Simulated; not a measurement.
# CaI2 (model structure): convergence and level of theory in optics, part 2 of 2

How far do the settings move the optical read-outs of CaI2 (model structure)? The cell was made here by substitution or stacking, whether or not such a phase is known.

DFT, PBE, plane-wave PAW, default files, scalar-relativistic, independent-particle optical response without local fields.

So far. Step 4 (Open boundary along the normal): The static polarisability stays at 1.80 Å, the least direct gap stays at 4.41 eV, the onset stays at 4.41 eV and the strongest peak stays at 6.61 eV, at 2.0 times the base run's time. Step 5 (Line width, 0.03 eV): The static polarisability stays at 1.80 Å, the least direct gap stays at 4.41 eV, the onset stays at 4.41 eV and the strongest peak stays at 6.61 eV, at about the same cost.

## 7. Scissors of 0.8 eV

The gap is opened by hand; the transitions move up and the static response falls.

input.yaml reads:

```yaml
crystal:
  lattice:
    - [4.5405305464, 2.9e-09, 0.0]
    - [-2.2702652757, 3.9322147983, 0.0]
    - [0.0, 0.0, 18.53]
  atoms:
    - { symbol: I, position: [0.0, 0.0, 0.5952052484] }
    - { symbol: I, position: [0.6666666667, 0.3333333333, 0.4047947516] }
    - { symbol: Ca, position: [0.3333333333, 0.6666666667, 0.5] }
kpoints:
  mp_grid: { grid: [7, 7, 1] }
scf:
  occupations: { method: fixed }
hamiltonian:
  xc: pbe
  pseudopotentials: { kind: paw }
output:
  optics:
    e_range: [0, 15]
    de: 0.05
    sigma: 0.05
    scissors: 0.8
    nscf_kmesh: { grid: [12, 12, 1] }
    bands: { spectra_wanted_up_to: 15 }
```

Command:

```sh
$ dft run input.yaml --threads 4 --pin off --max-ram 8192MiB --backend cpu --events-out ev --progress --plain --runs-dir out
```

Numbers of over 12 decimals in the logs are rounded to 6 here.

Log:

```text
[...]
Crystal: 3 atoms, lattice volume = 330.841 Å³
Basis set: ecut = 420 eV, 6475 PW (Γ)
Bands: 27, of which v1, the nominal top of the filled ones, is band 22 counted from 1 (21 counted from 0)
[...]
k-points: 8 of 49
[...]
SCF 1 converged in 10 iterations: F = -16847.616860 eV  dr2 = 2.51e-13
[...]
SCF converged after 10 iterations
Free energy (F): -16847.616860 eV
[...]
Fermi energy:    -2.838155 eV
[...]
(head of the table of spectra)
# eps_inf(xx yy zz) = 2.092227 2.092227 1.995343
# eps_inf_bands = all
# eps_inf_summed_bands(xx yy zz) = 2.069439 2.069439 1.972638
# eps_inf_completed(xx yy zz) = 2.092227 2.092227 1.995343
# k_sum = mesh_cells
# eps2_relative_error = 0.0007
# eps_inf_relative_error = 0.0041
# f_sum_n_eff(xx yy zz) = 23.284497 23.284497 23.245416 of n_electrons = 44.000000
# f_sum_n_eff_momentum_only(xx yy zz) = 18.194871 18.194871 18.180547
# n_bands = 75
# n_bands_set_by = photon_energy
# valid_up_to_ev = 19.336480
# evaluated_top_ev = 64.250000
# all_electron_strengths = true
# band_completion = completed
# lanczos_steps = 7
# wanted_up_to_ev = 15.000000
# change_inside_cells = 0.0006 (estimated)
```

It took 38 s on 4 threads of Arm Neoverse V2, shared host; peak memory 1.4 GiB.

Read-outs, printed or worked out from the files:

```
static polarisability along x                         : 1.611 Å
onset (0.5 % absorbance, or the direct gap if higher) : 5.209 eV
strongest absorbance peak                             : 7.408 eV
peak absorbance                                       : 20.28 %
least direct gap on the mesh                          : 5.209 eV
bands summed                                          : 75
spectra valid up to                                   : 19.34 eV
program's estimate of the k-sum error in Im epsilon   : 0.07 %
electrons in the f-sum                                : 23.28
```

The absorbance of the free sheet has structure finer than the step of the table below, so its rows give means over 0.25 eV, whole bins alone (the curve runs from 0 to 15 eV). Peaks (eV: height): base run 4.600: 17.5, 5.550: 12.4, 6.000: 16.3, 6.600: 18.5, 7.950: 11.4, 9.550: 10.7, 10.050: 12.1; scissors of 0.8 eV 5.400: 19.9, 6.350: 13.9, 6.800: 18.1, 7.400: 20.2, 8.750: 12.4, 10.350: 11.5, 10.850: 12.9.

The runs together. The absorbance of the free sheet by photon energy; means over each step:

```csv
photon energy (eV),base run (%),scissors of 0.8 eV (%)
4.00,0,0
4.25,0.0425,0
4.50,8.95,0
4.75,11.0,0
5.00,7.35,0.00451
5.25,6.22,6.52
5.50,9.66,14.4
5.75,10.2,8.83
6.00,14.3,7.29
6.25,12.8,9.78
6.50,14.6,11.5
6.75,14.9,15.1
7.00,14.1,14.9
7.25,11.7,14.7
7.50,9.61,17.2
7.75,9.07,15.6
8.00,10.4,13.3
8.25,9.68,11.0
8.50,6.97,9.70
8.75,9.07,11.5
9.00,9.16,10.4
9.25,9.61,8.30
9.50,9.85,9.07
9.75,8.73,9.96
10.00,10.7,10.4
10.25,9.43,10.4
10.50,4.86,9.68
10.75,7.04,10.9
11.00,6.06,10.8
11.25,5.10,5.96
11.50,4.75,6.47
11.75,3.93,7.46
12.00,3.79,5.08
12.25,3.69,5.52
12.50,3.60,4.29
12.75,4.35,4.03
13.00,4.73,4.10
13.25,3.80,3.51
13.50,3.34,4.59
13.75,3.04,4.96
14.00,2.88,4.31
14.25,2.68,3.58
14.50,3.44,3.18
14.75,3.43,3.12
```

The static polarisability goes from 1.80 to 1.61 Å, the least direct gap goes from 4.41 to 5.21 eV, the onset goes from 4.41 to 5.21 eV and the strongest peak goes from 6.61 to 7.41 eV, at about the same cost.

## 8. Functional r2SCAN

r2SCAN is a meta-GGA; through the kinetic-energy density it tends to open gaps somewhat over a GGA.

This step: DFT, r2SCAN, plane-wave PAW, default files, scalar-relativistic, independent-particle optical response without local fields.

input.yaml, as its differences from that of step 7:

```diff
@@ -14,3 +14,3 @@
 hamiltonian:
-  xc: pbe
+  xc: r2scan
   pseudopotentials: { kind: paw }
@@ -21,3 +21,2 @@
     sigma: 0.05
-    scissors: 0.8
     nscf_kmesh: { grid: [12, 12, 1] }
```

Log:

```text
[...]
Crystal: 3 atoms, lattice volume = 330.841 Å³
Basis set: ecut = 500 eV, 8389 PW (Γ), exchange–correlation on 144×144×576 points (64 copies of the dense FFT grid, shifted against one another)
Bands: 27, of which v1, the nominal top of the filled ones, is band 22 counted from 1 (21 counted from 0)
[...]
k-points: 8 of 49
[...]
SCF 1 converged in 10 iterations: F = -16883.274291 eV  dr2 = 3.20e-13
[...]
SCF converged after 10 iterations
Free energy (F): -16883.274291 eV
[...]
Fermi energy:    -3.172136 eV
[...]
(head of the table of spectra)
# eps_inf(xx yy zz) = 2.066164 2.066164 1.971141
# eps_inf_bands = all
# eps_inf_summed_bands(xx yy zz) = 2.044914 2.044914 1.950131
# eps_inf_completed(xx yy zz) = 2.066164 2.066164 1.971141
# k_sum = mesh_cells
# eps2_relative_error = 0.0007
# eps_inf_relative_error = 0.0042
# f_sum_n_eff(xx yy zz) = 24.897692 24.897692 24.913585 of n_electrons = 44.000000
# f_sum_n_eff_momentum_only(xx yy zz) = 17.333400 17.333400 17.323569
# n_bands = 78
# n_bands_set_by = photon_energy
# valid_up_to_ev = 19.864847
# evaluated_top_ev = 66.050000
# all_electron_strengths = true
# band_completion = completed
# lanczos_steps = 7
# wanted_up_to_ev = 15.000000
# change_inside_cells = 0.0005 (estimated)
```

The job ended after 79 s (4 threads; peak memory 1.9 GiB).

Read-outs, printed or worked out from the files:

| Property | Result |
| --- | --- |
| static polarisability along x | 1.572 Å |
| onset (0.5 % absorbance, or the direct gap if higher) | 4.922 eV |
| strongest absorbance peak | 7.659 eV |
| peak absorbance | 17.67 % |
| least direct gap on the mesh | 4.922 eV |
| bands summed | 78 |
| spectra valid up to | 19.86 eV |
| electrons in the f-sum | 24.90 |

The absorbance of the free sheet has structure finer than the step of the table below, so its rows give means over 0.25 eV, whole bins alone (the curve runs from 0 to 15 eV). Peaks (eV: height): base run 4.600: 17.5, 5.550: 12.4, 6.000: 16.3, 6.600: 18.5, 7.950: 11.4, 9.550: 10.7, 10.050: 12.1; functional r2SCAN 5.150: 15.1, 6.750: 14.5, 7.250: 17.2, 7.650: 17.6, 9.400: 11.5, 10.750: 11.9, 11.600: 11.4.

The runs together. The absorbance of the free sheet by photon energy; means over each step:

| photon energy (eV) | base run (%) | functional r2SCAN (%) |
| --- | --- | --- |
| 4.00 | 0 | 0 |
| 4.25 | 0.0425 | 0 |
| 4.50 | 8.95 | 0 |
| 4.75 | 11.0 | 0.0256 |
| 5.00 | 7.35 | 6.33 |
| 5.25 | 6.22 | 11.9 |
| 5.50 | 9.66 | 7.63 |
| 5.75 | 10.2 | 5.91 |
| 6.00 | 14.3 | 6.84 |
| 6.25 | 12.8 | 11.1 |
| 6.50 | 14.6 | 12.7 |
| 6.75 | 14.9 | 13.9 |
| 7.00 | 14.1 | 12.3 |
| 7.25 | 11.7 | 15.4 |
| 7.50 | 9.61 | 14.2 |
| 7.75 | 9.07 | 14.2 |
| 8.00 | 10.4 | 11.8 |
| 8.25 | 9.68 | 9.84 |
| 8.50 | 6.97 | 9.52 |
| 8.75 | 9.07 | 9.58 |
| 9.00 | 9.16 | 10.4 |
| 9.25 | 9.61 | 7.89 |
| 9.50 | 9.85 | 10.5 |
| 9.75 | 8.73 | 9.37 |
| 10.00 | 10.7 | 9.80 |
| 10.25 | 9.43 | 10.2 |
| 10.50 | 4.86 | 9.37 |
| 10.75 | 7.04 | 10.6 |
| 11.00 | 6.06 | 9.36 |
| 11.25 | 5.10 | 5.58 |
| 11.50 | 4.75 | 7.85 |
| 11.75 | 3.93 | 6.52 |
| 12.00 | 3.79 | 5.20 |
| 12.25 | 3.69 | 5.53 |
| 12.50 | 3.60 | 4.31 |
| 12.75 | 4.35 | 3.75 |
| 13.00 | 4.73 | 3.84 |
| 13.25 | 3.80 | 3.75 |
| 13.50 | 3.34 | 4.68 |
| 13.75 | 3.04 | 4.89 |
| 14.00 | 2.88 | 4.34 |
| 14.25 | 2.68 | 3.61 |
| 14.50 | 3.44 | 3.30 |
| 14.75 | 3.43 | 3.42 |

The static polarisability goes from 1.80 to 1.57 Å, the least direct gap goes from 4.41 to 4.92 eV, the onset goes from 4.41 to 4.92 eV and the strongest peak goes from 6.61 to 7.66 eV, at 2.0 times the base run's time.

## 9. The ladder

Missteps, static runs and runs along another axis are left out of this table.

Times are for 4 threads of Arm Neoverse V2, shared host. The runs compared:

```csv
no.,run,static polarisability along x (Å),"onset (0.5 % absorbance, or the direct gap if higher) (eV)",strongest absorbance peak (eV),time,memory (GiB)
1,spectrum,1.798,4.409,6.608,39 s,1.3
2,open boundary along the normal,1.798,4.409,6.608,79 s,1.7
3,"line width, 0.03 eV",1.798,4.409,6.606,39 s,1.2
4,scissors of 0.8 eV,1.611,5.209,7.408,38 s,1.4
5,functional r2SCAN,1.572,4.922,7.659,79 s,1.9
```

## 10. Results

```json
{
  "static polarisability along x": "1.80 Å",
  "onset (0.5 % absorbance, or the direct gap if higher)": "4.41 eV",
  "strongest absorbance peak": "6.61 eV",
  "peak absorbance": "18.5 %"
}
```

The static polarisability, missteps apart, moves most in “functional r2SCAN” (-13 %) and “scissors of 0.8 eV” (-10 %). It changes by under 1 % in “line width, 0.03 eV” and “open boundary along the normal”. In the base run the highest peak of the absorbance is 18.5 % of normally incident light, at 6.61 eV (E ∥ x, up to 15 eV). Across the runs of step 9 the static polarisability along x runs from 1.57 Å (functional r2SCAN) to 1.80 Å (open boundary along the normal), while the wall time spans a factor of 2.1. Excitons and phonon-assisted transitions are missing, and so are local fields; PBE gaps are as a rule too small, which pulls the onset down and the polarisability up. In the base run ε includes the program's bounded estimate of what the bands above those summed add. Spin-orbit coupling is left out although heavy atoms are present. In the base run the cell is 18.5 Å high, and the in-plane polarisability is (ε − 1) times that height over 4π; a run in another cell uses its own height.

[Logs are printed without paths, hosts, clocks, repeated set-up lines and the standing remarks that a program may print on its own settings, such as how far it seeks lower states.]

[Hosts, paths, dates, database ids (printed as entryN), source tags and the programs' standing remarks are cut or masked in the printed files.]
